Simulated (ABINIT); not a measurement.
**Quasiparticle gap of BaF2 (Frankdicksonite) in ABINIT**

Wanted: ground state, empty states, screening and self-energy for BaF2 (Frankdicksonite).

Program: ABINIT 10.8.3. Level of theory: LDA and many-body steps on it, plane waves. Results are calculated unless marked as measured.

## 1. The starting structure

The structure is cubic, space group Fm-3m (No. 225). The conventional cell has a = 6.200 Å, b = 6.200 Å, c = 6.200 Å, α = 90.00°, β = 90.00°, γ = 90.00°. Nearest to Ba lie 8 F at 2.68 Å. F has 4 Ba at 2.68 Å nearest. Farther neighbours and most contacts between anions are not listed.

The cell and positions come from the Crystallography Open Database and are kept as given unless a step says otherwise. Spin-orbit coupling is left out unless a step names it.

## 2. Ground state

This step: ABINIT 10.8.3; DFT, LDA, plane waves, norm-conserving pseudopotentials.

The ground-state density comes first.

Input file run.abi:

```
acell 3*1.0 Angstrom
rprim 
  0.000000000000 3.100050000000 3.100050000000
  3.100050000000 0.000000000000 3.100050000000
  3.100050000000 3.100050000000 0.000000000000
ntypat 2
znucl 56 9
natom 3
typat 1 2 2
xred 
  0.000000000000 0.000000000000 0.000000000000
  0.250000000000 0.250000000000 0.250000000000
  0.750000000000 0.750000000000 0.750000000000
pp_dirpath "pseudos"
pseudos "Ba.upf, F.upf"
ecut 36
ngkpt 6 6 6
nshiftk 1
shiftk 0 0 0
kptopt 1
chksymbreak 0
nband 17
occopt 1
tolvrs 1e-10
nstep 60
prtwf 0
optforces 0
optstress 0
indata_prefix "in"
outdata_prefix "out"
tmpdata_prefix "tmp"
```

Started as:

```bash
$ OMP_NUM_THREADS=1 mpirun -n 4 abinit run.abi > log
```

Numbers of over 12 decimals in the logs are rounded to 6 here.

The log of the run:

```text
.Version 10.8.3 of ABINIT. v10.8.2 released Aug 2026.

 Symmetries : space group Fm -3 m (#225); Bravais cF (face-center cubic)
================================================================================
 Values of the parameters that define the memory need of the present run
     intxc =       0    ionmov =       0      iscf =       7    lmnmax =       6
     lnmax =       6     mgfft =      48  mpssoang =       3    mqgrid =    3001
     natom =       3  nloc_mem =       1    nspden =       1   nspinor =       1
    nsppol =       1      nsym =      48    n1xccc =    2501    ntypat =       2
    occopt =       1   xclevel =       1
-    mband =          17        mffmem =           1         mkmem =           4
       mpw =        4168          nfft =      110592          nkpt =          16
================================================================================
  Rough estimation (10% accuracy) of disk space for files :
================================================================================

--------------------------------------------------------------------------------
------------- Echo of variables that govern the present computation ------------
--------------------------------------------------------------------------------
 -outvars: echo values of preprocessed input variables --------
            acell      1.8897261259E+00  1.8897261259E+00  1.8897261259E+00 Bohr

      chksymbreak           0
             ecut      3.60000000E+01 Hartree
-          fftalg         312

              ixc       -1012
              kpt      0.00000000E+00  0.00000000E+00  0.00000000E+00
                       1.66666667E-01  0.00000000E+00  0.00000000E+00
                       3.33333333E-01  0.00000000E+00  0.00000000E+00
                       5.00000000E-01  0.00000000E+00  0.00000000E+00
                       1.66666667E-01  1.66666667E-01  0.00000000E+00
                       3.33333333E-01  1.66666667E-01  0.00000000E+00
                       5.00000000E-01  1.66666667E-01  0.00000000E+00
                      -3.33333333E-01  1.66666667E-01  0.00000000E+00
                      -1.66666667E-01  1.66666667E-01  0.00000000E+00
   [... 5 further rows ...]
                      -3.33333333E-01  3.33333333E-01  1.66666667E-01
                      -3.33333333E-01  5.00000000E-01  1.66666667E-01
         kptrlatt        6    0    0      0    6    0      0    0    6
          kptrlen      4.97088612E+01
P           mkmem           4
            natom           3
            nband          17
            ngfft          48      48      48
             nkpt          16
            nstep          60
             nsym          48
           ntypat           2
              occ      2.000000  2.000000  2.000000  2.000000  2.000000  2.000000
                       2.000000  2.000000  2.000000  2.000000  2.000000  2.000000
                       0.000000  0.000000  0.000000  0.000000  0.000000
        optforces           0
        optstress           0
            prtwf           0
            rprim      0.0000000000E+00  3.1000500000E+00  3.1000500000E+00
[...]
spgroup         225

           tolvrs      1.00000000E-10

             xred      0.0000000000E+00  0.0000000000E+00  0.0000000000E+00
[...]
znucl       56.00000    9.00000

================================================================================

 chkinp: Checking input parameters for consistency.

================================================================================
== DATASET  1 ==================================================================
-   mpi_nproc: 4, omp_nthreads: 1 (-1 if OMP is not activated)

--- !DatasetInfo
iteration_state: {dtset: 1, }
dimensions: {natom: 3, nkpt: 16, mband: 17, nsppol: 1, nspinor: 1, nspden: 1, mpw: 4168, }
cutoff_energies: {ecut:  36.0, pawecutdg:  -1.0, }
electrons: {nelect:   2.40000000E+01, charge:   0.00000000E+00, occopt:   1.00000000E+00, tsmear:   1.00000000E-02, }

 Real(R)+Recip(G) space primitive vectors, cartesian coordinates (Bohr,Bohr^-1):
 R(1)=  0.0000000  5.8582455  5.8582455  G(1)= -0.0853498  0.0853498  0.0853498
 R(2)=  5.8582455  0.0000000  5.8582455  G(2)=  0.0853498 -0.0853498  0.0853498
 R(3)=  5.8582455  5.8582455  0.0000000  G(3)=  0.0853498  0.0853498 -0.0853498
 Unit cell volume ucvol=  4.0209872E+02 bohr^3
 Angles (23,13,12)=  6.00000000E+01  6.00000000E+01  6.00000000E+01 degrees

 getcut: wavevector=  0.0000  0.0000  0.0000  ngfft=  48  48  48
         ecut(hartree)=     36.000   => boxcut(ratio)=   2.14507

--- Pseudopotential description ------------------------------------------------
- Ba Generated using ONCVPSP code by D. R. Hamann
- 56.00000  10.00000  180309                  znucl, zion, pspdat
12 -1012 2 -1 1912                            pspcod,pspxc,lmax,lloc,mmax
     nproj     2     2     2
  pspatm : epsatm=   25.95172157
         --- l  ekb(1:nproj) -->
[...]
pspatm: atomic psp has been read  and splines computed

- F Generated using ONCVPSP code by D. R. Hamann
-  9.00000   7.00000  201202                  znucl, zion, pspdat
12 -1012 2 -1 824                             pspcod,pspxc,lmax,lloc,mmax
     nproj     2     2     1
  pspatm : epsatm=    4.94580260
         --- l  ekb(1:nproj) -->
[...]
2   -2.364936
 pspatm: atomic psp has been read  and splines computed

   8.60239842E+02                                ecore*ucvol(ha*bohr**3)
--------------------------------------------------------------------------------

_setup2: Arith. and geom. avg. npw (full set) are    4149.477    4149.461

================================================================================

--- !BeginCycle
iteration_state: {dtset: 1, }
solver: {iscf: 7, nstep: 60, nline: 4, wfoptalg: 0, }
tolerances: {tolvrs: 1.00E-10, }

     iter   Etot(hartree)      deltaE(h)  residm     vres2
 ETOT  1  -77.406965335398    -7.741E+01 7.960E-02 5.444E+02
 ETOT  2  -77.400123162225     6.842E-03 1.968E-03 6.450E+02
 ETOT  3  -77.577510762581    -1.774E-01 2.547E-03 1.848E+01
 ETOT  4  -77.581371114101    -3.860E-03 3.836E-04 1.155E-01
 ETOT  5  -77.581394512666    -2.340E-05 9.348E-04 5.498E-03
 ETOT  6  -77.581394658375    -1.457E-07 1.279E-03 3.711E-04
 ETOT  7  -77.581394666616    -8.241E-09 4.928E-04 4.427E-06
 ETOT  8  -77.581394667941    -1.325E-09 5.293E-04 1.551E-07
 ETOT  9  -77.581394667944    -2.800E-12 1.104E-04 1.820E-08
 ETOT 10  -77.581394667947    -2.657E-12 1.110E-04 1.494E-11

 At SCF step   10       vres2   =  1.49E-11 < tolvrs=  1.00E-10 =>converged.

--- !ResultsGS
iteration_state: {dtset: 1, }
comment   : Summary of ground state results
lattice_vectors:
- [  0.0000000,   5.8582455,   5.8582455, ]
- [  5.8582455,   0.0000000,   5.8582455, ]
- [  5.8582455,   5.8582455,   0.0000000, ]
lattice_lengths: [   8.28481,    8.28481,    8.28481, ]
lattice_angles: [ 60.000,  60.000,  60.000, ] # degrees, (23, 13, 12)
lattice_volume:   4.0209872E+02
convergence: {deltae: -2.657E-12, res2:  1.494E-11, residm:  1.110E-04, diffor:  0.000E+00, }
etotal    :  -7.75813947E+01
entropy   :   0.00000000E+00
fermie    :   1.26191632E-02
cartesian_stress_tensor: null
pressure_GPa: null
xred      :
- [  0.0000E+00,   0.0000E+00,   0.0000E+00, Ba]
- [  2.5000E-01,   2.5000E-01,   2.5000E-01,  F]
- [  7.5000E-01,   7.5000E-01,   7.5000E-01,  F]
cartesian_forces: null
force_length_stats: {min: null, max: null, mean: null, }

 Integrated electronic density in atomic spheres:
 ------------------------------------------------
 Atom  Sphere_radius  Integrated_density
[...]
2        2.00000          7.00336161
    3        2.00000          7.00336161
================================================================================

 ----iterations are completed or convergence reached----

 Mean square residual over all n,k,spin=   49.968E-08; max=  11.097E-05
 reduced coordinates (array xred) for    3 atoms
       0.000000000000      0.000000000000      0.000000000000
       0.250000000000      0.250000000000      0.250000000000
       0.750000000000      0.750000000000      0.750000000000
 rms dE/dt=  0.0000E+00; max dE/dt=  0.0000E+00; dE/dt below (all hartree)
    1       0.000000000000      0.000000000000      0.000000000000
    2       0.000000000000      0.000000000000      0.000000000000
    3       0.000000000000      0.000000000000      0.000000000000

 cartesian coordinates (angstrom) at end:
    1      0.000000     0.000000     0.000000
    2      1.550025     1.550025     1.550025
    3      4.650075     4.650075     4.650075
 length scales=  1.889726125908  1.889726125908  1.889726125908 bohr
              =  1.000000000000  1.000000000000  1.000000000000 angstroms
 prteigrs : about to open file out_EIG
 Fermi (or HOMO) energy (hartree) =   0.01262   Average Vxc (hartree)=  -0.34980
 Eigenvalues (hartree) for nkpt=  16  k points:
 kpt#   1, nband= 17, wtk=  0.00463, kpt=  0.0000  0.0000  0.0000 (reduced coord)
  -0.83053   -0.66507   -0.66420   -0.27156   -0.27156   -0.27156   -0.04290   -0.04290
  -0.04290    0.00987    0.00987    0.00987    0.24970    0.34961    0.34961    0.43126
   0.43126
 prteigrs : prtvol=0 or 1, do not print more k-points.

--- !EnergyTerms
iteration_state     : {dtset: 1, }
comment             : Components of total free energy in Hartree
kinetic             :  3.87808713333985E+01
hartree             :  2.07850483200106E+01
xc                  : -1.75220130689919E+01
Ewald energy        : -5.28801067633084E+01
psp_core            :  2.13937472149327E+00
local_psp           : -6.69855380113335E+01
non_local_psp       : -1.89903119921502E+00
total_energy        : -7.75813946679465E+01
total_energy_eV     : -2.11109729581138E+03
band_energy         : -6.10544920758584E+00

== END DATASET(S) ==============================================================
================================================================================

 -outvars: echo values of variables after computation  --------
           etotal     -7.7581394668E+01
            nband          17
             nkpt          16
          spgroup         225
 [... the other variables as echoed above ...]

 Calculation completed.
```

Wall time 9.5 s (4 MPI ranks of Arm Neoverse V2, shared host); peak memory 0.34 GiB; 38 s of CPU time.

This step gave:

```
total energy               : -2111.0973 eV
gap                        : 6.451 eV
k of the valence top       : -0.1667, 0.1667, 0
k of the conduction bottom : 0, 0, 0
least direct gap           : 6.526 eV
```

The gap is indirect, with the least direct gap 0.07 eV higher.

(Continued in part 2 of 3.)

[Paths, hosts, dates, memory and timing lines, banners, echoed tables and standing remarks are left out of the program output.]

[Logs are printed without paths, hosts, clocks, repeated set-up lines and the standing remarks that a program may print on its own settings, such as how far it seeks lower states.]

[Runs of the session that timed out or met a known fault of the program may be left out.]

[Hosts, paths, dates, database ids (printed as entryN), source tags and the programs' standing remarks are cut or masked in the printed files.]

[G0W0 gaps are taken among the corrected bands and points alone; a level outside them can change the order at an edge.]

[Where the unnamed code stands beside ABINIT at settings called matched, ABINIT's density can come from a denser mesh and the files from another edition; pairs whose starting gaps differed by over 0.03 eV were left out, so agreement reads better than it is.]
